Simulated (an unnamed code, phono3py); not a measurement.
# Heat carried by phonons in CeO2 (Fm-3m), part 3 of 4

How well does the lattice of CeO2 conduct heat?

Measurements to reproduce:
- thermal conductivity 10.8 W/m/K near room temperature (given in “Predicting the lattice thermal conductivity of solids by solving the Boltzmann transport equation: AFLOW - AAPL an automated, accurate and efficient framework”, 2017, arXiv:1611.05481)

unnamed code; DFT PBEsol, scalar-relativistic, plane waves, PAW.

So far, κ at 300 K (relaxation time) (W/m/K): step 6 (third-order constants on small settings) 15.2. Also highest frequency (cm⁻¹): step 6 572. The relaxed cell has a = 5.398 Å (conventional setting).

## Step 7: Anharmonic force constants and conductivity, third order supercell 3×3×3, atoms in the supercell 81

The supercell must be wider than twice the pair cutoff, and the number of displaced cells grows with the pairs inside it, which is where the cost lies.

input.yaml reads:

```yaml
crystal:
  lattice:
    - [0.0, 2.6990173365, 2.6990173365]
    - [2.6990173365, 0.0, 2.6990173365]
    - [2.6990173365, 2.6990173365, 0.0]
  atoms:
    - { symbol: Ce, position: [0.0, 0.0, 0.0] }
    - { symbol: O, position: [0.25, 0.25, 0.25] }
    - { symbol: O, position: [0.75, 0.75, 0.75] }
kpoints:
  mp_grid: { grid: [6, 6, 6] }
hamiltonian:
  xc: pbesol
scf:
  occupations: { method: fixed }
output:
  eigenvalues: true
phonons:
  method: fd
  dielectric: true
  qmesh: [6, 6, 6]
  temperatures: { t_max: 1000, t_step: 50 }
  qpath:
    path:
      - [[0.0, 0.0, 0.0], [0.5, 0.0, 0.5], [0.625, 0.25, 0.625]]
      - [[0.375, 0.375, 0.75], [0.0, 0.0, 0.0], [0.5, 0.5, 0.5], [0.5, 0.25, 0.75], [0.5, 0.0, 0.5]]
    npoints: 10
  third_order: { supercell: [3, 3, 3], pair_cutoff: 2.849 }
  lattice_thermal_conductivity:
    qmesh: [19, 19, 19]
    temperatures: [100.0, 150.0, 200.0, 300.0, 400.0, 500.0, 600.0, 800.0]
    isotope_mass_variance:
      - { species: Ce, variance: 2.25e-05 }
      - { species: O, variance: 3.359e-05 }
    solution: relaxation_time
```

The run is started by

```console
dft run input.yaml --threads 16 --pin off --max-ram 30720MiB --backend cpu --events-out ev --progress --plain --runs-dir out
```

Numbers of over 12 decimals in the logs are rounded to 6 here.

What it wrote:

```text
[...]
Crystal: 18 atoms, lattice volume = 235.938 Å³
Basis set: ecut = 420 eV, 4605 PW (Γ), FFT grids on a1, −a1+a2+a3, −a1+a3, exchange–correlation on 54×128×90 points (8 copies of the dense FFT grid, shifted against one another)
Bands: 90, of which v1, the nominal top of the filled ones, is band 72 counted from 1 (71 counted from 0)
Symmetry: 24 space group operations
k-points: 16 of 36
[...]
SCF iter   1: F=—  HF=-45671.549519 eV  |F-HF|=—  |Δ(HF+E_count)|=         —  Δρ=1.55e-8  dr2=6.01e-13  ethr=1.00e-12  ⟨swp⟩=3.0  Hψ=3799  notcnv=0
[...]
SCF iter   2: F=-45671.549519 eV  HF=-45671.549519 eV  |F-HF|=7.28e-12  |Δ(HF+E_count)|=    0.00e0  Δρ=1.12e-8  dr2=3.34e-13  ethr=1.00e-12  ⟨swp⟩=3.7  Hψ=3833  notcnv=0
SCF 1 converged in 2 iterations: F = -45671.549519 eV  dr2 = 3.34e-13
[...]
Crystal: 3 atoms, lattice volume = 39.323 Å³
Basis set: ecut = 420 eV, 749 PW (Γ), exchange–correlation on 54×54×54 points (8 copies of the dense FFT grid, shifted against one another)
Bands: 16, of which v1, the nominal top of the filled ones, is band 12 counted from 1 (11 counted from 0)
Symmetry: 48 space group operations
k-points: 30 of 216 (irreducible under 8 space group operations, time reversal used)
[...]
SCF iter   2: F=-7611.924920 eV  HF=-7611.924920 eV  |F-HF|=1.00e-11  |Δ(HF+E_count)|=  8.15e-10  Δρ=1.71e-7  dr2=1.25e-11  ethr=1.00e-12  ⟨swp⟩=7.2  Hψ=2264  notcnv=0
SCF 2 converged in 2 iterations: F = -7611.924920 eV  dr2 = 1.25e-11
[...]
Symmetry: 2 space group operations
k-points: 16 of 36 (time reversal used)
[...]
SCF iter  13: F=-45671.549461 eV  HF=-45671.549461 eV  |F-HF|=0.00e0  |Δ(HF+E_count)|=  2.18e-11  Δρ=3.31e-8  dr2=3.24e-12  ethr=1.00e-12  ⟨swp⟩=6.4  Hψ=6825  notcnv=0
SCF 3 converged in 13 iterations: F = -45671.549461 eV  dr2 = 3.24e-12
Symmetry: 1 space group operations
k-points: 20 of 36 (time reversal used)
[...]
SCF iter  13: F=-45671.549481 eV  HF=-45671.549481 eV  |F-HF|=1.46e-11  |Δ(HF+E_count)|=    0.00e0  Δρ=2.55e-8  dr2=2.18e-12  ethr=1.00e-12  ⟨swp⟩=6.5  Hψ=8397  notcnv=0
SCF 4 converged in 13 iterations: F = -45671.549481 eV  dr2 = 2.18e-12
[...]
SCF iter  13: F=-45671.549490 eV  HF=-45671.549490 eV  |F-HF|=0.00e0  |Δ(HF+E_count)|=  7.28e-12  Δρ=1.54e-8  dr2=6.22e-13  ethr=1.00e-12  ⟨swp⟩=5.2  Hψ=6723  notcnv=0
SCF 5 converged in 13 iterations: F = -45671.549490 eV  dr2 = 6.22e-13
[...]
SCF iter   8: F=-45671.549490 eV  HF=-45671.549490 eV  |F-HF|=1.46e-11  |Δ(HF+E_count)|=  7.28e-12  Δρ=2.56e-8  dr2=7.76e-13  ethr=1.00e-12  ⟨swp⟩=6.4  Hψ=6651  notcnv=0
SCF 6 converged in 8 iterations: F = -45671.549490 eV  dr2 = 7.76e-13
[...]
SCF iter  11: F=-45671.549493 eV  HF=-45671.549493 eV  |F-HF|=1.46e-11  |Δ(HF+E_count)|=  2.18e-11  Δρ=4.30e-8  dr2=3.42e-12  ethr=1.00e-12  ⟨swp⟩=5.7  Hψ=9385  notcnv=0
SCF 7 converged in 11 iterations: F = -45671.549493 eV  dr2 = 3.42e-12
[...]
SCF iter   8: F=-45671.549493 eV  HF=-45671.549493 eV  |F-HF|=7.28e-12  |Δ(HF+E_count)|=    0.00e0  Δρ=2.50e-8  dr2=7.25e-13  ethr=1.00e-12  ⟨swp⟩=6.5  Hψ=8317  notcnv=0
SCF 8 converged in 8 iterations: F = -45671.549493 eV  dr2 = 7.25e-13
Basis set: ecut = 420 eV, 4609 PW (Γ), FFT grids on a1, a2, −3a1−3a2+a3, exchange–correlation on 54×80×160 points (8 copies of the dense FFT grid, shifted against one another)
SCF iter   1: F=—  HF=-45671.549519 eV  |F-HF|=—  |Δ(HF+E_count)|=         —  Δρ=1.34e-8  dr2=4.53e-13  ethr=1.00e-12  ⟨swp⟩=3.0  Hψ=3495  notcnv=0
[...]
SCF 9 converged in 2 iterations: F = -45671.549519 eV  dr2 = 3.65e-13
[...]
SCF 10 converged in 13 iterations: F = -45671.549473 eV  dr2 = 3.39e-12
[...]
SCF 11 converged in 13 iterations: F = -45671.549492 eV  dr2 = 4.40e-13
[...]
SCF 12 converged in 7 iterations: F = -45671.549492 eV  dr2 = 7.27e-13
Basis set: ecut = 420 eV, 4599 PW (Γ), FFT grids on a1, a1+a2, 2a1+a3, exchange–correlation on 90×90×90 points (8 copies of the dense FFT grid, shifted against one another)
k-points: 15 of 36
[...]
SCF 13 converged in 2 iterations: F = -45671.549519 eV  dr2 = 1.10e-12
[...]
SCF 14 converged in 13 iterations: F = -45671.549473 eV  dr2 = 1.82e-12
k-points: 15 of 36 (time reversal used)
[...]
SCF 15 converged in 12 iterations: F = -45671.549473 eV  dr2 = 3.36e-12
[...]
SCF 16 converged in 11 iterations: F = -45671.549492 eV  dr2 = 3.34e-12
[...]
SCF 17 converged in 6 iterations: F = -45671.549492 eV  dr2 = 5.88e-12
[...]
SCF 18 converged in 11 iterations: F = -45671.549492 eV  dr2 = 5.18e-12
[...]
SCF 19 converged in 6 iterations: F = -45671.549492 eV  dr2 = 5.53e-12
Basis set: ecut = 420 eV, 4625 PW (Γ), FFT grids on a1, 2a1+a2−a3, −a1+a3, exchange–correlation on 54×90×144 points (8 copies of the dense FFT grid, shifted against one another)
k-points: 13 of 36
[...]
SCF 20 converged in 2 iterations: F = -45671.549519 eV  dr2 = 3.51e-13
k-points: 13 of 36 (time reversal used)
[...]
SCF 21 converged in 13 iterations: F = -45671.549458 eV  dr2 = 4.74e-12
[...]
SCF 22 converged in 13 iterations: F = -45671.549482 eV  dr2 = 5.29e-12
[...]
SCF 23 converged in 11 iterations: F = -45671.549490 eV  dr2 = 4.78e-12
[...]
SCF 24 converged in 6 iterations: F = -45671.549490 eV  dr2 = 3.29e-12
[...]
SCF 25 converged in 13 iterations: F = -45671.549493 eV  dr2 = 9.74e-13
[...]
SCF 26 converged in 6 iterations: F = -45671.549493 eV  dr2 = 1.60e-12
[...]
k-points: 10 of 36
[...]
Basis set: ecut = 420 eV, 4611 PW (Γ), FFT grids on a1, a2, −2a1−2a2+a3, exchange–correlation on 54×54×250 points (8 copies of the dense FFT grid, shifted against one another)
Symmetry: 72 space group operations
k-points: 7 of 36
[...]
Crystal: 81 atoms, lattice volume = 1061.722 Å³
Basis set: ecut = 420 eV, 20827 PW (Γ), exchange–correlation on 180×180×180 points (8 copies of the dense FFT grid, shifted against one another)
Bands: 405, of which v1, the nominal top of the filled ones, is band 324 counted from 1 (323 counted from 0)
Symmetry: 1296 space group operations
k-points: 3 of 8
[...]
Symmetry: 8 space group operations
k-points: 4 of 8
[...]
Symmetry: 4 space group operations
k-points: 5 of 8
[...]
k-points: 6 of 8
[...]
k-points: 8
[...]
SCF 82 converged in 13 iterations: F = -205521.964321 eV  dr2 = 1.69e-10
[...]
SCF 83 converged in 13 iterations: F = -205521.965807 eV  dr2 = 2.51e-10
[...]
SCF iter  13: F=-205521.965260 eV  HF=-205521.965260 eV  |F-HF|=1.46e-10  |Δ(HF+E_count)|=  2.62e-10  Δρ=1.41e-7  dr2=2.69e-10  ethr=1.00e-12  ⟨swp⟩=3.9  Hψ=12736  notcnv=0
SCF 84 converged in 13 iterations: F = -205521.965260 eV  dr2 = 2.69e-10
[...]
SCF iter  13: F=-205521.965301 eV  HF=-205521.965301 eV  |F-HF|=5.82e-11  |Δ(HF+E_count)|=  2.04e-10  Δρ=1.41e-7  dr2=2.68e-10  ethr=1.00e-12  ⟨swp⟩=3.8  Hψ=12736  notcnv=0
SCF 85 converged in 13 iterations: F = -205521.965301 eV  dr2 = 2.68e-10
[...]
SCF iter  13: F=-205521.964842 eV  HF=-205521.964842 eV  |F-HF|=8.73e-11  |Δ(HF+E_count)|=  1.46e-10  Δρ=1.18e-7  dr2=1.77e-10  ethr=1.00e-12  ⟨swp⟩=4.0  Hψ=12654  notcnv=0
SCF 86 converged in 13 iterations: F = -205521.964842 eV  dr2 = 1.77e-10
[...]
SCF iter  13: F=-205521.964854 eV  HF=-205521.964854 eV  |F-HF|=5.82e-11  |Δ(HF+E_count)|=  2.33e-10  Δρ=1.21e-7  dr2=1.86e-10  ethr=1.00e-12  ⟨swp⟩=3.9  Hψ=12395  notcnv=0
SCF 87 converged in 13 iterations: F = -205521.964854 eV  dr2 = 1.86e-10
[...]
SCF iter  13: F=-205521.967381 eV  HF=-205521.967381 eV  |F-HF|=1.75e-10  |Δ(HF+E_count)|=  1.46e-10  Δρ=1.17e-7  dr2=1.55e-10  ethr=1.00e-12  ⟨swp⟩=4.0  Hψ=7650  notcnv=0
SCF 88 converged in 13 iterations: F = -205521.967381 eV  dr2 = 1.55e-10
[...]
SCF iter  13: F=-205521.965046 eV  HF=-205521.965046 eV  |F-HF|=0.00e0  |Δ(HF+E_count)|=  2.62e-10  Δρ=1.32e-7  dr2=2.29e-10  ethr=1.00e-12  ⟨swp⟩=3.9  Hψ=12750  notcnv=0
SCF 89 converged in 13 iterations: F = -205521.965046 eV  dr2 = 2.29e-10
[...]
SCF iter  13: F=-205521.962885 eV  HF=-205521.962885 eV  |F-HF|=1.46e-10  |Δ(HF+E_count)|=  3.20e-10  Δρ=1.39e-7  dr2=2.70e-10  ethr=1.00e-12  ⟨swp⟩=3.8  Hψ=8064  notcnv=0
SCF 90 converged in 13 iterations: F = -205521.962885 eV  dr2 = 2.70e-10
[...]
SCF iter  13: F=-205521.967381 eV  HF=-205521.967381 eV  |F-HF|=5.82e-11  |Δ(HF+E_count)|=  2.04e-10  Δρ=1.17e-7  dr2=1.55e-10  ethr=1.00e-12  ⟨swp⟩=3.8  Hψ=7690  notcnv=0
SCF 91 converged in 13 iterations: F = -205521.967381 eV  dr2 = 1.55e-10
[...]
SCF iter  13: F=-205521.965084 eV  HF=-205521.965084 eV  |F-HF|=1.75e-10  |Δ(HF+E_count)|=  5.82e-11  Δρ=1.33e-7  dr2=2.30e-10  ethr=1.00e-12  ⟨swp⟩=3.9  Hψ=12704  notcnv=0
SCF 92 converged in 13 iterations: F = -205521.965084 eV  dr2 = 2.30e-10
[...]
SCF iter  13: F=-205521.962601 eV  HF=-205521.962601 eV  |F-HF|=2.91e-11  |Δ(HF+E_count)|=  3.78e-10  Δρ=1.43e-7  dr2=2.83e-10  ethr=1.00e-12  ⟨swp⟩=4.0  Hψ=7940  notcnv=0
SCF 93 converged in 13 iterations: F = -205521.962601 eV  dr2 = 2.83e-10
SCF converged after 2 iterations
Free energy (F): -45671.549519 eV
[...]
Internal energy: -45671.549519 eV  (E = F + TS)
E sigma→0 (E₀):  -45671.549519 eV
Fermi energy:    11.063708 eV
[...]
--- Band table (eV; the first three rows and the last of 16) ---
  k-point 0: bands = [... 68 lower, 10.5390, 10.5390, 10.8174, 10.8174, 13.2065, 13.2381, 13.2381, 13.3300, ... 14 higher]
  k-point 1: bands = [... 68 lower, 10.9029, 10.9029, 10.9455, 11.0543, 13.2381, 13.2472, 13.2684, 13.3489, ... 14 higher]
  k-point 2: bands = [... 68 lower, 10.4717, 10.4717, 10.7583, 10.7583, 13.1762, 13.1762, 13.2879, 13.2879, ... 14 higher]
  k-point 15: bands = [... 68 lower, 10.8174, 10.8174, 11.0637, 11.0637, 13.2381, 13.2381, 13.2721, 13.2721, ... 14 higher]
--- Phonons: 48 displaced members + 10 references (amplitude of the first 0.0025 Å, Σ member SCF iterations 501) ---
  ASR residual: 2.914e-4 → 0.000e0 eV/Å²; symmetrization residual: 2.189e-4 eV/Å²
  largest component of a force at the reference: 1.6e-8 eV/Å
  ASR residual per site (eV/Å²): 2.72e-4 2.91e-4 2.91e-4
  Γ frequencies (cm⁻¹): 0.00 0.00 0.00 276.86 276.86 276.86 434.47 434.47 434.47
[...]
ε∞ (high-frequency dielectric tensor):
        7.752412    -0.000000     0.000000
        0.000000     7.752412     0.000000
        0.000000     0.000000     7.752412
[...]
Born effective charges Z* (e; rows j = field, columns β = displacement):
    site 0:
         5.76612   -0.00000    0.00000
         0.00000    5.76612    0.00000
         0.00000    0.00000    5.76612
    site 1:
        -2.88306    0.00000   -0.00000
        -0.00000   -2.88306   -0.00000
         0.00000   -0.00000   -2.88306
    site 2:
        -2.88306    0.00000   -0.00000
        -0.00000   -2.88306   -0.00000
         0.00000   -0.00000   -2.88306
  Z* charge neutrality: 3.825e-5 e pre-enforcement
[...]
optical modes at Γ without the LO–TO term, one row a degenerate level:
      ω (cm⁻¹)  modes    IR ((D/Å)²/amu)
        276.86      3            88.3398
        434.47      3             0.0000
  optical modes at Γ + LO–TO along q̂ = [1.0000, 0.0000, 0.0000]:
      ω (cm⁻¹)  modes    IR ((D/Å)²/amu)
        276.86      2            58.8932
        434.47      3             0.0000
        531.67      1            29.4466
  optical modes at Γ + LO–TO along q̂ = [0.0000, 1.0000, 0.0000]:
      ω (cm⁻¹)  modes    IR ((D/Å)²/amu)
        276.86      2            58.8932
        434.47      3             0.0000
        531.67      1            29.4466
  optical modes at Γ + LO–TO along q̂ = [0.0000, 0.0000, 1.0000]:
      ω (cm⁻¹)  modes    IR ((D/Å)²/amu)
        276.86      2            58.8932
        434.47      3             0.0000
        531.67      1            29.4466
--- Phonons (by wavevector): 16 wavevectors in 10 supercells ---
  supercell 1 (6 cells, vectors [1, 0, 0], [0, 3, -3], [0, 0, 2] in multiples of the cell's): 6 displaced members by 0.0025 Å; free energy -45671.549519 eV; taken off its force constants: by the sum rule 2.1e-4, by the symmetrisation 7.5e-5 eV/Å²
[...]
q = [0.0000, 0.0000, 0.0000] (star 1, supercell 1; hermiticity 4.77e-17, symmetrization 6.45e-6): -0.00 -0.00 0.00 276.86 276.86 276.86 434.47 434.47 434.47
[...]
joined force constants: q→R imaginary residual 1.03e-18
[...]
159 force-constant blocks with the first atom in the home cell, fitted with 21 parameters over 6 symmetry orbits; no atom triplet left out
[...]
T (K)   relaxation time
      100.00           63.8485
      150.00           35.1294
      200.00           24.9709
      300.00           16.2757
      400.00           12.2309
      500.00            9.8558
      600.00            8.2855
      800.00            6.3311
```

Elapsed: 29 min, on 16 threads of Arm Neoverse N1, shared host; peak memory 15 GiB.

Numbers from this step:

* zero-point energy: 0.1669 eV/cell
* κ at 300 K (relaxation time): 16.28 W/m/K
* mean free path at half of κ: 15.1 nm
* share of κ above the three lowest branches: 0.272
* largest relative sum-rule correction: 0.2667

LO-TO term included. The phonon branches at the labelled points (cm⁻¹):

```
    point  branch 1  branch 2  branch 3  branch 4  branch 5  branch 6  branch 7  branch 8  branch 9
        Γ         0         0         0       277       277       434       434       434       532
  halfway        85        85       189       256       256       335       438       438       551
        X       134       134       177       232       232       258       439       439       572
  halfway       133       145       182       229       244       262       433       440       568
        U       130       169       191       215       274       280       417       444       558
jump to K       130       169       191       215       274       280       417       444       558
  halfway       104       104       170       250       328       380       385       442       531
        Γ         0         0         0       277       277       434       434       434       532
  halfway        87        87       148       295       295       411       414       414       524
        L       116       116       209       340       340       371       371       401       506
  halfway       124       162       198       258       276       358       372       446       538
        W       134       196       196       202       209       360       360       463       557
  halfway       134       154       186       225       232       285       418       450       565
        X       134       134       177       232       232       258       439       439       572
```

The phonon branches as a text plot (rows in cm⁻¹):

```
    561 |      *************                            *********
    537 |******             ****************         ***
    513 |                                   *********
    489 |
    465 |                                               ******
    441 |*********************************           ***      ***
    417 |  *            ***       ***     ****    ***        **
    394 |   *              **   **           *****          *
    370 |    **              ****               ************
    346 |      *             ***                ***  **    *
    322 |                   *   *             **  ***       *
    298 |       *          *     ***       ***      **       *
    274 |****           ***       *********          **       *
    250 |    ************      ***                    ***      **
    227 |        ********** ***                         *   *****
    203 |       *         ** **                **************
    179 |      *    *********  **            **        **  ******
    155 |    **        ***   **  *          *        **      **
    131 |   *     **************           *       **************
    107 |       **             ** **         *******
     83 |  *   *                 ****     ***
     60 |   ***                   ***    **
     36 | **                        **  **
     12 |**                          ****
         Γ           X  U|K            Γ         L        W     X
```

Table of lattice thermal conductivity, RTA xx by temperature:

```
temperature (K)  lattice thermal conductivity, RTA xx (W/m/K)
            100                                          63.9
            150                                          35.1
            200                                          25.0
            300                                          16.3
            400                                          12.2
            500                                          9.86
            600                                          8.29
            800                                          6.33
```

The modes has structure finer than the step of the table below, so its rows give means over 20 cm⁻¹, whole bins alone (the curve runs from -10 to 599 cm⁻¹). Peaks (cm⁻¹: height): Ce 124.1: 0.0428, 197.0: 0.0258; O 273.6: 0.0218, 438.4: 0.0448, 534.2: 0.0228.

Phonopy on the run's constants, 19x19x19 mesh, Gaussian sigma 4.4 cm⁻¹. Table of modes by wavenumber; means over each step; values in 1/cm⁻¹/cell:

```
wavenumber (cm⁻¹)       Ce        O
                0   2.1e-5   4.2e-6
               20   2.9e-4   6.3e-5
               40  0.00115   2.4e-4
               60  0.00277   5.1e-4
               80  0.00573   8.7e-4
              100   0.0135  0.00128
              120   0.0364  0.00146
              140   0.0209   9.6e-4
              160   0.0130   9.2e-4
              180   0.0130  0.00324
              200   0.0210  0.00854
              220  0.00808   0.0117
              240  0.00341   0.0171
              260  0.00341   0.0193
              280  0.00227   0.0196
              300  0.00113   0.0171
              320   6.5e-4   0.0163
              340   4.1e-4   0.0153
              360   2.4e-4   0.0137
              380   8.8e-5   0.0164
              400   9.2e-5   0.0165
              420   2.0e-4   0.0225
              440   3.3e-4   0.0382
              460   6.4e-5   0.0100
              480        0   5.2e-5
              500   1.2e-5   6.4e-4
              520   6.3e-4   0.0101
              540  0.00103   0.0216
              560   2.0e-4   0.0147
              580   4.1e-6  0.00110
```

Distinct triplets, nearest first. Third order norms, by row:

```
   sites  side 1 (Å)  side 2 (Å)  side 3 (Å)  norm of the 27 components (eV/Å³)
Ce-Ce-Ce           0           0           0                                  0
   O-O-O           0           0           0                              30.14
  Ce-O-O           0        2.34        2.34                              17.63
 Ce-O-Ce           0        2.34        2.34                              20.27
  Ce-O-O        2.34        2.34         2.7                              1.828
   O-O-O           0         2.7         2.7                              6.575
```

Born charge (rows field, columns displacement) (e), principal values of the symmetric part by kind of site:

```
atom  atoms with these values    low  middle   high   mean
 Ce1                        1   5.77    5.77   5.77   5.77
  O2                        2  -2.88   -2.88  -2.88  -2.88
```

In full for Ce1:

```
5.77 0.00 0.00
0.00 5.77 0.00
0.00 0.00 5.77
```

RTA, 300 K. Kappa by branch, by row:

```
branch (by rank)  mean frequency (THz)  mean rms speed (km/s)  median lifetime (ps)  share of kappa
               1                   3.4                   1.29                  3.23           0.163
               2                  4.04                   2.64                   3.2           0.262
               3                  5.68                   2.31                  2.16           0.303
               4                  7.52                   2.84                 0.835           0.055
               5                   8.5                   3.72                 0.903           0.089
               6                 10.04                   4.18                  0.78           0.086
               7                 12.07                   2.75                 0.649           0.032
               8                 13.21                    1.2                 0.652           0.006
               9                 16.25                   1.29                 0.423           0.003
```

(Part 3 of 4 ends here.)

[Logs are printed without paths, hosts, clocks, repeated set-up lines and the standing remarks that a program may print on its own settings, such as how far it seeks lower states.]

[Hosts, paths, dates, database ids (printed as entryN), source tags and the programs' standing remarks are cut or masked in the printed files.]

[A step with changed settings may run another functional than the one named; its input shows which.]
